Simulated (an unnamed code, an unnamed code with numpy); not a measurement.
# Al2O3: deformation potentials from strained cells, part 2 of 2

Wanted: volume and shear deformation potentials of Al2O3, with elastic constants from the same runs. The cell was relaxed beforehand at this level; its volume lies 2.9 % under that of the starting entry.

unnamed code; DFT PBEsol, scalar-relativistic, plane waves, PAW; PAW set soft_1.

So far. Step 5 (Strained cell: uniform, -0.5 %): The pressure is 3.46 GPa.

## (9) Strained cell: along y, -0.5 %

The opposite sign, so that central differences cancel the even orders.

The cell differs from the one that the last finished run ended in (a 4.653 → 4.611 Å, b 4.653 → 4.611 Å, γ 146.7 → 146.4°).

Contents of input.yaml:

```yaml
crystal:
  lattice:
    - [1.3315660973, -4.4141160686, 0.0]
    - [1.3315660973, 4.4141160686, 0.0]
    - [0.0, 0.0, 6.929739055]
  atoms:
    - { symbol: Al, position: [0.0, 0.0, 0.5] }
    - { symbol: Al, position: [0.2473808146, 0.7526191854, 0.75] }
    - { symbol: Al, position: [0.7526191854, 0.2473808146, 0.25] }
    - { symbol: Al, position: [0.0, 0.0, 0.0] }
    - { symbol: O, position: [0.6357930181, 0.3642069819, 0.9233885777] }
    - { symbol: O, position: [0.8951956951, 0.1048043049, 0.75] }
    - { symbol: O, position: [0.3642069819, 0.6357930181, 0.0766114223] }
    - { symbol: O, position: [0.3642069819, 0.6357930181, 0.4233885777] }
    - { symbol: O, position: [0.1048043049, 0.8951956951, 0.25] }
    - { symbol: O, position: [0.6357930181, 0.3642069819, 0.5766114223] }
kpoints:
  mp_grid: { grid: [6, 6, 2] }
hamiltonian:
  xc: pbesol
  pseudopotentials: { kind: paw, paw: { folder: soft_1 }, xc_functional: pbe }
scf:
  occupations: { method: gaussian, width: 0.01 }
  n_extra_bands: 10
output:
  forces: true
  stress: true
  eigenvalues: true
  eigenstates: { kpoints: [[0.0, 0.0, 0.0], [0.0, 0.0, 0.0]] }
  write_potential: true
  volumetric_format: npy
basis:
  ecutwfc: 600.0
relax:
  adjacent_minimum: "off"
  f_tol: 0.002
  max_steps: 30
```

On the command line:

```bash
dft run input.yaml --threads 4 --pin off --max-ram 16384MiB --backend cpu --events-out ev --progress --plain --runs-dir out
```

Numbers of over 12 decimals in the logs are rounded to 6 here.

Log:

```text
[...]
Crystal: 10 atoms, lattice volume = 81.462 Å³
Basis set: ecut = 600 eV, 2719 PW (Γ), exchange–correlation on 80×80×120 points (8 copies of the dense FFT grid, shifted against one another)
Bands: 34, of which v1, the nominal top of the filled ones, is band 24 counted from 1 (23 counted from 0)
Symmetry: 8 space group operations
[...]
- { symbol: Al, position: [0.752595, 0.247405, 0.25] }
    - { symbol: Al, position: [0, 0, 0] }
    - { symbol: O, position: [0.636025, 0.363975, 0.923365] }
    - { symbol: O, position: [0.895720, 0.104280, 0.750000] }
    - { symbol: O, position: [0.363975, 0.636025, 0.076635] }
    - { symbol: O, position: [0.363975, 0.636025, 0.423365] }
    - { symbol: O, position: [0.104280, 0.895720, 0.25] }
    - { symbol: O, position: [0.636025, 0.363975, 0.576635] }
[key lines of the parts left out:]
SCF converged after 4 iterations
Free energy (F): -5476.271340 eV
Fermi energy:    11.639742 eV
P = ⅓ Tr σ = 1.1014 GPa (11.014 kbar)
```

Elapsed: 8.4 s, on 4 threads of Arm Neoverse V1, shared host; peak memory 0.51 GiB.

From the run's Fermi level; bands 1 to 24 are filled. Levels at the listed points:

```
k1  k2  k3  band 22 (eV)  band 23 (eV)  band 24 (eV)  band 25 (eV)  band 26 (eV)  band 27 (eV)
 0   0   0        -3.358        -3.041        -2.268         2.268         4.318         6.424
 0   0   0        -3.358        -3.041        -2.268         2.268         4.318         6.424
```

## (10) Strained cell: along z, +0.5 %

A stretch along z gives the potentials and stresses for that axis.

The cell differs from the one that the last finished run ended in (a 4.611 → 4.632 Å, b 4.611 → 4.632 Å, c 6.930 → 6.964 Å).

input.yaml, as its differences from that of step 9:

```diff
@@ -2,5 +2,5 @@
   lattice:
-    - [1.3315660973, -4.4141160686, 0.0]
-    - [1.3315660973, 4.4141160686, 0.0]
-    - [0.0, 0.0, 6.929739055]
+    - [1.3315660973, -4.4362975564, 0.0]
+    - [1.3315660973, 4.4362975564, 0.0]
+    - [0.0, 0.0, 6.9643877503]
   atoms:
```

Log:

```text
[...]
Crystal: 10 atoms, lattice volume = 82.280 Å³
Basis set: ecut = 600 eV, 2743 PW (Γ), exchange–correlation on 80×80×120 points (8 copies of the dense FFT grid, shifted against one another)
Bands: 34, of which v1, the nominal top of the filled ones, is band 24 counted from 1 (23 counted from 0)
Symmetry: 8 space group operations
[...]
- { symbol: Al, position: [0.753160, 0.246840, 0.250000] }
    - { symbol: Al, position: [0, 0, 0] }
    - { symbol: O, position: [0.635451, 0.364549, 0.922932] }
    - { symbol: O, position: [0.894648, 0.105352, 0.750000] }
    - { symbol: O, position: [0.364549, 0.635451, 0.077068] }
    - { symbol: O, position: [0.364549, 0.635451, 0.422932] }
    - { symbol: O, position: [0.105352, 0.894648, 0.250000] }
    - { symbol: O, position: [0.635451, 0.364549, 0.577068] }
[key lines of the parts left out:]
SCF converged after 4 iterations
Free energy (F): -5476.272642 eV
Fermi energy:    11.445985 eV
P = ⅓ Tr σ = -0.8587 GPa (-8.587 kbar)
```

It took 8.7 s on 4 threads; peak memory 0.51 GiB.

From the run's Fermi level; bands 1 to 24 are filled. Levels at the listed points:

```
k1  k2  k3  band 22 (eV)  band 23 (eV)  band 24 (eV)  band 25 (eV)  band 26 (eV)  band 27 (eV)
 0   0   0        -3.297         -3.02        -2.225         2.225         4.342         6.397
 0   0   0        -3.297         -3.02        -2.225         2.225         4.342         6.397
```

## (11) Strained cell: along z, -0.5 %

The opposite sign, so that central differences cancel the even orders.

The cell differs from the one that the last finished run ended in (c 6.964 → 6.895 Å).

input.yaml, as its differences from that of step 10:

```diff
@@ -4,3 +4,3 @@
     - [1.3315660973, 4.4362975564, 0.0]
-    - [0.0, 0.0, 6.9643877503]
+    - [0.0, 0.0, 6.8950903597]
   atoms:
```

Log:

```text
[...]
Crystal: 10 atoms, lattice volume = 81.462 Å³
Basis set: ecut = 600 eV, 2699 PW (Γ), exchange–correlation on 80×80×120 points (8 copies of the dense FFT grid, shifted against one another)
Bands: 34, of which v1, the nominal top of the filled ones, is band 24 counted from 1 (23 counted from 0)
Symmetry: 8 space group operations
[...]
- { symbol: Al, position: [0.752084, 0.247916, 0.250000] }
    - { symbol: Al, position: [0, 0, 0.0] }
    - { symbol: O, position: [0.636130, 0.363870, 0.923865] }
    - { symbol: O, position: [0.895748, 0.104252, 0.75] }
    - { symbol: O, position: [0.363870, 0.636130, 0.076135] }
    - { symbol: O, position: [0.363870, 0.636130, 0.423865] }
    - { symbol: O, position: [0.104252, 0.895748, 0.250000] }
    - { symbol: O, position: [0.636130, 0.363870, 0.576135] }
[key lines of the parts left out:]
SCF converged after 4 iterations
Free energy (F): -5476.272513 eV
Fermi energy:    11.648371 eV
P = ⅓ Tr σ = 0.8860 GPa (8.860 kbar)
```

Elapsed: 8.7 s, on 4 threads; peak memory 0.51 GiB.

From the run's Fermi level; bands 1 to 24 are filled. Levels at the listed points:

```
k1  k2  k3  band 22 (eV)  band 23 (eV)  band 24 (eV)  band 25 (eV)  band 26 (eV)  band 27 (eV)
 0   0   0        -3.302        -3.093        -2.255         2.255         4.308         6.499
 0   0   0        -3.302        -3.093        -2.255         2.255         4.308         6.499
```

## (12) Deformation potentials

Levels of different cells share no zero. Differences between bands need none; single edges are taken against the potential at the nuclei.

This step: DFT PBEsol, scalar-relativistic, plane waves, PAW; PAW set soft_1 (unnamed code with numpy post-processing).

This step gave:

```
modulus for uniform scaling (Voigt)     : 223.3 GPa
conduction volume potential             : -11.22 eV, from the electrostatic potential at the nuclei
valence volume potential                : 0.716 eV, from the electrostatic potential at the nuclei
longitudinal constants                  : 639, 487.7, 281.7 GPa, along x, y and z of the run's Cartesian frame, ions relaxed
effective acoustic potentials           : 11.86, 1.86 eV, electrons and holes, as the scattering model takes them: the volume part, with a shear part where a uniaxial potential or b and d were obtained; below cubic symmetry the r.m.s. over the strain directions that were run, each counted once
bulk modulus                            : 205.9 GPa
volume deformation potential of the gap : -11.94 eV, dE_gap/dlnV
pressure coefficient of the gap         : 48 meV/GPa
```

Central differences at +-0.005; hydro per unit volume strain; mean over a degenerate set; potential at the nuclei: smooth potential under a Gaussian of 0.2 Å, mean over atoms; neither reference gives absolute potentials. Deformation, by row:

```
strain        band  point  kx (Å⁻¹)  ky (Å⁻¹)  kz (Å⁻¹)  dE/d(strain), from the electrostatic potential at the nuclei (eV)  the same from the deepest semicore band (eV)  lowest branch less the mean (eV)  highest branch less the mean (eV)
 hydro  conduction      Γ         0         0         0                                                             -11.22                                             -                                 -                                  -
 hydro     valence      Γ         0         0         0                                                              0.716                                             -                                 -                                  -
    xx  conduction      Γ         0         0         0                                                             -16.58                                             -                                 -                                  -
    xx     valence      Γ         0         0         0                                                               1.47                                             -                                 -                                  -
    yy  conduction      Γ         0         0         0                                                             -9.309                                             -                                 -                                  -
    yy     valence      Γ         0         0         0                                                              2.324                                             -                                 -                                  -
    zz  conduction      Γ         0         0         0                                                             -7.785                                             -                                 -                                  -
    zz     valence      Γ         0         0         0                                                             -1.673                                             -                                 -                                  -
```

One per cent more volume, by uniform scaling, moves the gap of 4.48 eV by -119 meV.

## (13) Summary of results

| Quantity | Value |
| --- | --- |
| modulus for uniform scaling (Voigt) | 223.3 GPa |
| conduction volume potential | -11.22 eV, from the electrostatic potential at the nuclei |
| valence volume potential | 0.716 eV, from the electrostatic potential at the nuclei |
| longitudinal constants | 639, 487.7, 281.7 GPa, along x, y and z of the run's Cartesian frame, ions relaxed |
| effective acoustic potentials | 11.86, 1.86 eV, electrons and holes, as the scattering model takes them: the volume part, with a shear part where a uniaxial potential or b and d were obtained; below cubic symmetry the r.m.s. over the strain directions that were run, each counted once |
| bulk modulus | 205.9 GPa |
| volume deformation potential of the gap | -11.94 eV, dE_gap/dlnV |
| pressure coefficient of the gap | 48 meV/GPa |

**Reading.** The gap changes by -11.94 eV per unit of uniform volume strain, and by 48 meV per GPa of hydrostatic pressure. Uniform shrinking of the cell opens the gap. Pressure strains the axes unevenly, so the pressure coefficient follows from the strain along each axis and is not the volume potential over the bulk modulus. Differences between bands need no reference. Shifts of a single edge depend on the reference, and the one used here is not absolute. The PAW files were made for PBE, whichever functional acts on the valence electrons. Below cubic symmetry pressure strains the axes unequally, so the pressure coefficient is built from the potentials along the axes and differs from −a/B.

[Launcher and loader lines and one remark on files are left out of these logs.]

[Logs are printed without paths, hosts, clocks, repeated set-up lines and the standing remarks that a program may print on its own settings, such as how far it seeks lower states.]

[Hosts, paths, dates, database ids (printed as entryN), source tags and the programs' standing remarks are cut or masked in the printed files.]
